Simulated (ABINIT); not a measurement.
# Barium (Im-3m): electron-phonon coupling, part 5 of 5

How strong is the electron-phonon coupling in Barium (Im-3m)?

ABINIT 10.8.3; DFT LDA, scalar-relativistic, plane waves, PseudoDojo norm-conserving pseudopotentials.

So far, electron-phonon coupling constant: step 10 (electron-phonon sums) 0.599. Also logarithmic mean frequency weighted by the coupling (K): step 10 50.3. The relaxed cell has a = 4.769 Å (conventional setting).

The database entry behind the starting cell differs from later determinations by our own check (0.1 to 0.3 % short, probably kX units), so it need not match the best structure at ambient conditions.

## (11) Coupling on the Fermi surface

The same sum with Gaussians of 0.14 eV shows how far λ hangs on the way of summing.

Contents of eph.abi:

```
# electron-phonon driver
optdriver 7
eph_task 1
getwfk_filepath "nscfo_WFK"
getddb_filepath "all_DDB"
getdvdb_filepath "all_DVDB"
ddb_ngqpt 4 4 4
eph_intmeth 1
eph_fsmear 0.005
eph_fsewin 0.15
symdynmat 0
dipdip 0
dipquad 0
quadquad 0
ph_ngqpt 12 12 12
ph_nqshift 1
ph_qshift 0.0 0.0 0.0
ph_intmeth 1
ph_smear 3.0 meV
ph_ndivsm 8
ph_nqpath 6
ph_qpath 
    0.0 0.0 0.0
    0.5 -0.5 0.5
    0.0 0.0 0.5
    0.0 0.0 0.0
    0.25 0.25 0.25
    0.5 -0.5 0.5
prtphdos 0

# basis, mesh and filling
ecut 21.5
ngkpt 16 16 16
nshiftk 1
shiftk 0.0 0.0 0.0
istwfk *1
occopt 7
tsmear 0.01
nband 11
nstep 100
diemac 1000000.0
prtebands 0
prtgsr 0

# cell and atoms
acell 3*1.0 Angstrom
rprim 
    -2.384610702 2.384610702 2.384610702
    2.384610702 -2.384610702 2.384610702
    2.384610702 2.384610702 -2.384610702
ntypat 1
znucl 56
natom 1
typat 1
xred 
    0.0 0.0 0.0
pp_dirpath "./pseudo"
pseudos "Ba.upf"
```

Command:

```console
$ OMP_NUM_THREADS=1 mpirun -n 4 abinit eph.abi > eph.log
```

eph.abo, the main output file:

```text
[banners, grids, parts of the stress and lines that vanish by symmetry left out]
- input  file    -> eph.abi
- output file    -> eph.abo
- root for input  files -> ephi
- root for output files -> epho

 Symmetries : space group Im -3 m (#229); Bravais cI (body-center cubic)
================================================================================
 Values of the parameters that define the memory need of the present run
     intxc =       0    ionmov =       0      iscf =       7    lmnmax =       6
     lnmax =       6     mgfft =      36  mpssoang =       3    mqgrid =    3001
     natom =       1  nloc_mem =       1    nspden =       1   nspinor =       1
    nsppol =       1      nsym =      48    n1xccc =    2501    ntypat =       1
    occopt =       7   xclevel =       1
-    mband =          11        mffmem =           1         mkmem =          37
       mpw =        1764          nfft =       46656          nkpt =         145
================================================================================
================================================================================

--------------------------------------------------------------------------------
------------- Echo of variables that govern the present computation ------------
--------------------------------------------------------------------------------
-
- outvars: echo of selected default values
-   iomode0 =  0 , fftalg0 =312 , wfoptalg0 =  0
-
- outvars: echo of global parameters not present in the input file
-  max_nthreads =    1
-
 -outvars: echo values of preprocessed input variables --------
            acell      1.8897261259E+00  1.8897261259E+00  1.8897261259E+00 Bohr
              amu      1.37327000E+02
        ddb_ngqpt        4    4    4
           dipdip           0
          dipquad           0
             ecut      2.15000000E+01 Hartree
       eph_fsewin      1.50000000E-01 Hartree
       eph_fsmear      5.00000000E-03 Hartree
      eph_intmeth           1
-          fftalg         312
           istwfk        1    0    0    0    0    0    0    0    1    0
                         0    0    0    0    0    0    0    0    0    0
                         0    0    0    0    0    0    0    0    0    0
                         0    0    0    0    0    0    0    0    0    0
                         0    0    0    0    0    0    0    0    0    0
                       outvar_i_n : Printing only first  50 k-points.
              ixc       -1012
              kpt      0.00000000E+00  0.00000000E+00  0.00000000E+00
                       6.25000000E-02  0.00000000E+00  0.00000000E+00
                       1.25000000E-01  0.00000000E+00  0.00000000E+00
                       1.87500000E-01  0.00000000E+00  0.00000000E+00
                       [...]
                       outvar_i_n : Printing only first  50 k-points.
         kptrlatt       16    0    0      0   16    0      0    0   16
          kptrlen      1.24881172E+02
P           mkmem          37
            natom           1
            nband          11
            ngfft          36      36      36
             nkpt         145
            nstep         100
             nsym          48
           ntypat           1
              occ      2.000000  2.000000  2.000000  2.000000  2.000000  0.000000
                       0.000000  0.000000  0.000000  0.000000  0.000000
                       2.000000  2.000000  2.000000  2.000000  2.000000  0.000000
                       0.000000  0.000000  0.000000  0.000000  0.000000
                       [...]
                       prtocc : prtvol=0, do not print more k-points.
           occopt           7
        optdriver           7
       ph_intmeth        1
        ph_ndivsm           8
         ph_ngqpt       12   12   12
        ph_nqpath           6
         ph_smear      1.10247967E-04 Hartree
        prtebands           0
           prtgsr           0
         prtphdos           0
         quadquad           0
            rprim     -2.3846107020E+00  2.3846107020E+00  2.3846107020E+00
                       2.3846107020E+00 -2.3846107020E+00  2.3846107020E+00
                       2.3846107020E+00  2.3846107020E+00 -2.3846107020E+00
          spgroup         229
        symdynmat        0
           symrel      1  0  0   0  1  0   0  0  1      -1  0  0   0 -1  0   0  0 -1
                      -1 -1 -1   0  0  1   0  1  0       1  1  1   0  0 -1   0 -1  0
                       0  1  0   1  0  0  -1 -1 -1       0 -1  0  -1  0  0   1  1  1
                       0  0  1  -1 -1 -1   1  0  0       0  0 -1   1  1  1  -1  0  0
                       [...]
            typat      1
              wtk        0.00024    0.00293    0.00293    0.00293    0.00293    0.00293
                         0.00293    0.00293    0.00146    0.00586    0.01172    0.01172
                         0.01172    0.01172    0.01172    0.01172    0.00586    0.01172
                         0.01172    0.01172    0.01172    0.00586    0.00586    0.01172
                       [...]
                       outvars : Printing only first  50 k-points.
            znucl       56.00000

================================================================================

 chkinp: Checking input parameters for consistency.

================================================================================
== DATASET  1 ==================================================================
-   mpi_nproc: 4, omp_nthreads: 1 (-1 if OMP is not activated)

--- !DatasetInfo
iteration_state: {dtset: 1, }
dimensions: {natom: 1, nkpt: 145, mband: 11, nsppol: 1, nspinor: 1, nspden: 1, mpw: 1764, }
cutoff_energies: {ecut:  21.5, pawecutdg:  -1.0, }
electrons: {nelect:   1.00000000E+01, charge:   0.00000000E+00, occopt:   7.00000000E+00, tsmear:   1.00000000E-02, }
meta: {optdriver: 7, eph_task: 1, }
...

 mkfilename: getwfk from: nscfo_WFK

 mkfilename: getddb from: all_DDB

 mkfilename: getdvdb from: all_DVDB

- Reading GS states from WFK file: nscfo_WFK
- Reading DDB from file: all_DDB
- Reading DVDB from file: all_DVDB

  ==== Info on the Cryst% object ====
 Real(R)+Recip(G) space primitive vectors, cartesian coordinates (Bohr,Bohr^-1):
 R(1)= -4.5062611  4.5062611  4.5062611  G(1)=  0.0000000  0.1109567  0.1109567
 R(2)=  4.5062611 -4.5062611  4.5062611  G(2)=  0.1109567  0.0000000  0.1109567
 R(3)=  4.5062611  4.5062611 -4.5062611  G(3)=  0.1109567  0.1109567  0.0000000
 Unit cell volume ucvol=  3.6602358E+02 bohr^3
 Angles (23,13,12)=  1.09471221E+02  1.09471221E+02  1.09471221E+02 degrees
 Time-reversal symmetry is present
 Reduced atomic positions [iatom, xred, symbol]:
    1)    0.0000000  0.0000000  0.0000000  Ba

 DDB file with 8 blocks has been read.
- Cannot find dielectric tensor and Born effective charges in DDB file: all_DDB
 Values initialized with zeros.
- Cannot find quadrupole tensor in DDB file: all_DDB
 Values initialized with zeros.
       Homogeneous q point set in the B.Z.
 Grid q points  :       64
  1)   0.00000000E+00  0.00000000E+00  0.00000000E+00
  2)   2.50000000E-01  0.00000000E+00  0.00000000E+00
  3)   5.00000000E-01  0.00000000E+00  0.00000000E+00
  4)  -2.50000000E-01  0.00000000E+00  0.00000000E+00
  5)   0.00000000E+00  2.50000000E-01  0.00000000E+00
  6)   2.50000000E-01  2.50000000E-01  0.00000000E+00
  7)   5.00000000E-01  2.50000000E-01  0.00000000E+00
  8)  -2.50000000E-01  2.50000000E-01  0.00000000E+00
  9)   0.00000000E+00  5.00000000E-01  0.00000000E+00
 10)   2.50000000E-01  5.00000000E-01  0.00000000E+00
 11)   5.00000000E-01  5.00000000E-01  0.00000000E+00
 12)  -2.50000000E-01  5.00000000E-01  0.00000000E+00
 13)   0.00000000E+00 -2.50000000E-01  0.00000000E+00
 14)   2.50000000E-01 -2.50000000E-01  0.00000000E+00
[...]
58)   2.50000000E-01  5.00000000E-01 -2.50000000E-01
 59)   5.00000000E-01  5.00000000E-01 -2.50000000E-01
 60)  -2.50000000E-01  5.00000000E-01 -2.50000000E-01
 61)   0.00000000E+00 -2.50000000E-01 -2.50000000E-01
 62)   2.50000000E-01 -2.50000000E-01 -2.50000000E-01
 63)   5.00000000E-01 -2.50000000E-01 -2.50000000E-01
 64)  -2.50000000E-01 -2.50000000E-01 -2.50000000E-01

 The interatomic forces have been obtained

--- Pseudopotential description ------------------------------------------------
- pspini: atom type   1  psp file is ./pseudo/Ba.upf

   2.59517216E+02                                ecore*ucvol(ha*bohr**3)
--------------------------------------------------------------------------------

 Linear tetrahedron method.
 Mesh step:  10.0 (meV) with npts: 4106
 From emin: -26.2 to emax:  14.9 (eV)
 Number of k-points in the IBZ: 145
 Fermi level:   4.87647517E+00 (eV)
 Total electron DOS at Fermi level in states/eV:   1.18585201E+00
 Total number of electrons at eF:   10.0

- Writing electron DOS to file: epho_EDOS

 ==== Fermi surface info ====
 FS integration done with gaussian method and broadening:  0.1 (meV)
 Total number of k-points in the full mesh: 4096
 For spin: 1
    Number of BZ k-points close to the Fermi surface: 4096 [100.0 %]
    Maximum number of bands crossing the Fermi level: 6
    min band: 5
    Max band: 10

 q-point =    0.000000E+00    0.000000E+00    0.000000E+00
 Mode number    Frequency (Ha)  Linewidth (Ha)  Lambda(q,n)
    1        0.000000E+00    0.000000E+00    0.000000E+00
    2        0.000000E+00    0.000000E+00    0.000000E+00
    3        0.000000E+00    0.000000E+00    0.000000E+00

 q-point =    2.500000E-01    0.000000E+00    0.000000E+00
 Mode number    Frequency (Ha)  Linewidth (Ha)  Lambda(q,n)
    1        8.171891E-05    1.154814E-07    1.705830E-01
    2        1.681044E-04    8.570107E-08    2.991554E-02
    3        2.502266E-04    3.763546E-07    5.929241E-02

 q-point =    5.000000E-01    0.000000E+00    0.000000E+00
 Mode number    Frequency (Ha)  Linewidth (Ha)  Lambda(q,n)
    1        1.069200E-04    1.240609E-06    1.070499E+00
    2        2.386894E-04    7.437232E-07    1.287698E-01
    3        3.789854E-04    1.231577E-07    8.458347E-03

 q-point =    2.500000E-01    2.500000E-01    0.000000E+00
 Mode number    Frequency (Ha)  Linewidth (Ha)  Lambda(q,n)
    1        1.660849E-04    5.702237E-07    2.039171E-01
    2        2.589372E-04    5.170364E-07    7.606787E-02
    3        3.364178E-04    7.106851E-07    6.194243E-02

 q-point =    2.500000E-01    2.500000E-01    2.500000E-01
 Mode number    Frequency (Ha)  Linewidth (Ha)  Lambda(q,n)
    1        2.821646E-04    1.574202E-06    1.950403E-01
    2        2.821646E-04    1.574202E-06    1.950403E-01
[...]
q-point =   -2.500000E-01    2.500000E-01    2.500000E-01
 Mode number    Frequency (Ha)  Linewidth (Ha)  Lambda(q,n)
[...]
3        2.385651E-04    2.510369E-07    4.351038E-02

 q-point =    5.000000E-01    5.000000E-01    2.500000E-01
 Mode number    Frequency (Ha)  Linewidth (Ha)  Lambda(q,n)
    1        2.136893E-04    4.518857E-07    9.761845E-02
    2        2.899184E-04    2.291056E-07    2.688766E-02
    3        3.554579E-04    2.945441E-07    2.299550E-02

 q-point =    5.000000E-01    5.000000E-01    5.000000E-01
 Mode number    Frequency (Ha)  Linewidth (Ha)  Lambda(q,n)
    1        3.429537E-04    7.315226E-07    6.135157E-02
    2        3.429537E-04    7.315226E-07    6.135157E-02
    3        3.429537E-04    7.315178E-07    6.135117E-02

 lambda=   0.3556

== END DATASET(S) ==============================================================
================================================================================

 -outvars: echo values of variables after computation
            acell      1.8897261259E+00  1.8897261259E+00  1.8897261259E+00 Bohr
           etotal      0.0000000000E+00
            fcart      0.0000000000E+00  0.0000000000E+00  0.0000000000E+00
           strten      0.0000000000E+00  0.0000000000E+00  0.0000000000E+00
================================================================================
```

Wall time 98 s (4 MPI ranks of Intel Xeon Platinum 8559C (Emerald Rapids), shared host); 6.5 min of CPU time.

Numbers from this step:

```
electron-phonon coupling constant                   : 0.3556
logarithmic mean frequency weighted by the coupling : 52.5 K
```

Couplings of single modes at the solved wavevectors; frequencies and widths converted from Hartree. Mode couplings:

| q (fractions) | mode | frequency (cm⁻¹) | lambda | linewidth (GHz) |
| --- | --- | --- | --- | --- |
| 0.25 0 0 | 1 | 17.9 | 0.1706 | 0.76 |
| 0.25 0 0 | 2 | 36.9 | 0.0299 | 0.56 |
| 0.25 0 0 | 3 | 54.9 | 0.0593 | 2.48 |
| 0.5 0 0 | 1 | 23.5 | 1.071 | 8.16 |
| 0.5 0 0 | 2 | 52.4 | 0.1288 | 4.89 |
| 0.5 0 0 | 3 | 83.2 | 0.0085 | 0.81 |
| 0.25 0.25 0 | 1 | 36.5 | 0.2039 | 3.75 |
| 0.25 0.25 0 | 2 | 56.8 | 0.0761 | 3.4 |
| 0.25 0.25 0 | 3 | 73.8 | 0.0619 | 4.68 |
| 0.25 0.25 0.25 | 1 | 61.9 | 0.195 | 10.36 |
| 0.25 0.25 0.25 | 2 | 61.9 | 0.195 | 10.36 |
| 0.25 0.25 0.25 | 3 | 61.9 | 0.195 | 10.36 |
| -0.25 0.25 0.25 | 1 | 51.4 | 0.0901 | 3.29 |
| -0.25 0.25 0.25 | 2 | 52.4 | 0.0435 | 1.65 |
| -0.25 0.25 0.25 | 3 | 52.4 | 0.0435 | 1.65 |
| 0.5 0.5 0.25 | 1 | 46.9 | 0.0976 | 2.97 |
| 0.5 0.5 0.25 | 2 | 63.6 | 0.0269 | 1.51 |
| 0.5 0.5 0.25 | 3 | 78 | 0.023 | 1.94 |
| 0.5 0.5 0.5 | 1 | 75.3 | 0.0614 | 4.81 |
| 0.5 0.5 0.5 | 2 | 75.3 | 0.0614 | 4.81 |
| 0.5 0.5 0.5 | 3 | 75.3 | 0.0614 | 4.81 |

ω_log is not in the output file: it is worked out here from the mode couplings with the weights of the stars. The run also writes an interpolated α²F; it is smeared by 3 meV, which distorts soft spectra, and is not used here.

λ sums to 0.36 on the q mesh, where the acoustic modes at Γ count as zero, against 0.60 by tetrahedra; the strongest single coupling, 1.1, is that of mode 1 at q = (0.5 0 0).

## (12) Electron-phonon sums

The same sum with Gaussians of 0.27 eV shows how far λ hangs on the way of summing.

Changes to eph.abi since step 11:

```diff
@@ -8,3 +8,3 @@
 eph_intmeth 1
-eph_fsmear 0.005
+eph_fsmear 0.01
 eph_fsewin 0.15
```

eph.abo, the main output file:

```text
[banners, grids, parts of the stress and lines that vanish by symmetry left out]
- input  file    -> eph.abi
- output file    -> eph.abo
- root for input  files -> ephi
[...]
Symmetries : space group Im -3 m (#229); Bravais cI (body-center cubic)
[...]
mpw =        1764          nfft =       46656          nkpt =         145
[...]
== DATASET  1 ==================================================================
[...]
cutoff_energies: {ecut:  21.5, pawecutdg:  -1.0, }
[...]
Total number of k-points in the full mesh: 4096
[...]
lambda=   0.5126
[...]
fcart      0.0000000000E+00  0.0000000000E+00  0.0000000000E+00
           strten      0.0000000000E+00  0.0000000000E+00  0.0000000000E+00
================================================================================

[key lines of the parts left out:]
Fermi level:   4.87647517E+00 (eV)
```

Wall time 91 s (4 MPI ranks); 6 min of CPU time.

Numbers from this step:

- electron-phonon coupling constant: 0.5126
- logarithmic mean frequency weighted by the coupling: 51 K

Couplings of single modes at the solved wavevectors; frequencies and widths converted from Hartree. Mode couplings:

| q (fractions) | mode | frequency (cm⁻¹) | lambda | linewidth (GHz) |
| --- | --- | --- | --- | --- |
| 0.25 0 0 | 1 | 17.9 | 0.3893 | 1.73 |
| 0.25 0 0 | 2 | 36.9 | 0.0819 | 1.54 |
| 0.25 0 0 | 3 | 54.9 | 0.079 | 3.3 |
| 0.5 0 0 | 1 | 23.5 | 1.24 | 9.45 |
| 0.5 0 0 | 2 | 52.4 | 0.1208 | 4.59 |
| 0.5 0 0 | 3 | 83.2 | 0.0292 | 2.8 |
| 0.25 0.25 0 | 1 | 36.5 | 0.3084 | 5.68 |
| 0.25 0.25 0 | 2 | 56.8 | 0.1001 | 4.48 |
| 0.25 0.25 0 | 3 | 73.8 | 0.0751 | 5.67 |
| 0.25 0.25 0.25 | 1 | 61.9 | 0.1735 | 9.22 |
| 0.25 0.25 0.25 | 2 | 61.9 | 0.1735 | 9.22 |
| 0.25 0.25 0.25 | 3 | 61.9 | 0.1735 | 9.22 |
| -0.25 0.25 0.25 | 1 | 51.4 | 0.1153 | 4.22 |
| -0.25 0.25 0.25 | 2 | 52.4 | 0.0563 | 2.14 |
| -0.25 0.25 0.25 | 3 | 52.4 | 0.0563 | 2.14 |
| 0.5 0.5 0.25 | 1 | 46.9 | 0.2147 | 6.54 |
| 0.5 0.5 0.25 | 2 | 63.6 | 0.0483 | 2.71 |
| 0.5 0.5 0.25 | 3 | 78 | 0.0474 | 4 |
| 0.5 0.5 0.5 | 1 | 75.3 | 0.0409 | 3.21 |
| 0.5 0.5 0.5 | 2 | 75.3 | 0.0409 | 3.21 |
| 0.5 0.5 0.5 | 3 | 75.3 | 0.0409 | 3.21 |

ω_log is not in the output file: it is worked out here from the mode couplings with the weights of the stars. The run also writes an interpolated α²F; it is smeared by 3 meV, which distorts soft spectra, and is not used here.

λ sums to 0.51 on the q mesh, where the acoustic modes at Γ count as zero, against 0.60 by tetrahedra; the strongest single coupling, 1.2, is that of mode 1 at q = (0.5 0 0).

## (13) The ways of summing compared

On a dense enough mesh, tetrahedra and narrow Gaussians give the same coupling.

λ by way of summing:

| Fermi-surface sums | lambda (q mesh) | ω_log (K) | CPU time (s) |
| --- | --- | --- | --- |
| tetrahedra | 0.5994 | 50.3 | 172.2 |
| Gaussian 0.005 Ha | 0.3556 | 52.5 | 388.4 |
| Gaussian 0.01 Ha | 0.5126 | 51 | 362.4 |

An estimate of Tc was made after this but is left out: it hangs exponentially on λ, which these sums or this cell don't settle.

On the q mesh λ spans 0.36 to 0.60, so the value hangs on the way of summing and is not settled.

## (14) Results

```json
{"space group after relaxation": "Im-3m", "volume per atom": "54.2 Å³", "q mesh": "4×4×4", "lowest mode on the q mesh (acoustic ones at the zone centre apart)": "17.9 cm⁻¹", "zero-point energy per atom": "9.8 meV", "heat capacity at 300 K": "24.8 J/(mol atoms K)", "vibrational entropy at 300 K": "61.0 J/(mol atoms K)", "electron-phonon coupling constant": "0.599", "logarithmic mean frequency weighted by the coupling": "50.3 K", "density of states at the Fermi level": "1.19 states/eV/cell", "imaginary modes on the q mesh": "none"}
```

These meshes don't fix the electron-phonon coupling of Barium (Im-3m): λ on the q mesh runs from 0.36 to 0.60 with the way of summing. Barium (Im-3m) is dynamically stable on the 4×4×4 mesh; its spectrum reaches 83 cm⁻¹. These are harmonic frequencies at zero temperature: anharmonic shifts and linewidths and thermal expansion are left out. Spin-orbit coupling is left out, which can matter for the heavy elements here. In a metal the frequencies hang on the k mesh and the smearing, most of all near Kohn anomalies. The relaxed cell is 14 % smaller in volume than the measured one, and all results belong to that cell.

[Host names and launcher messages were left out of these logs when they were recorded.]

[Logs are printed without paths, hosts, clocks, repeated set-up lines and the standing remarks that a program may print on its own settings, such as how far it seeks lower states.]

[Hosts, paths, dates, database ids (printed as entryN), source tags and the programs' standing remarks are cut or masked in the printed files.]
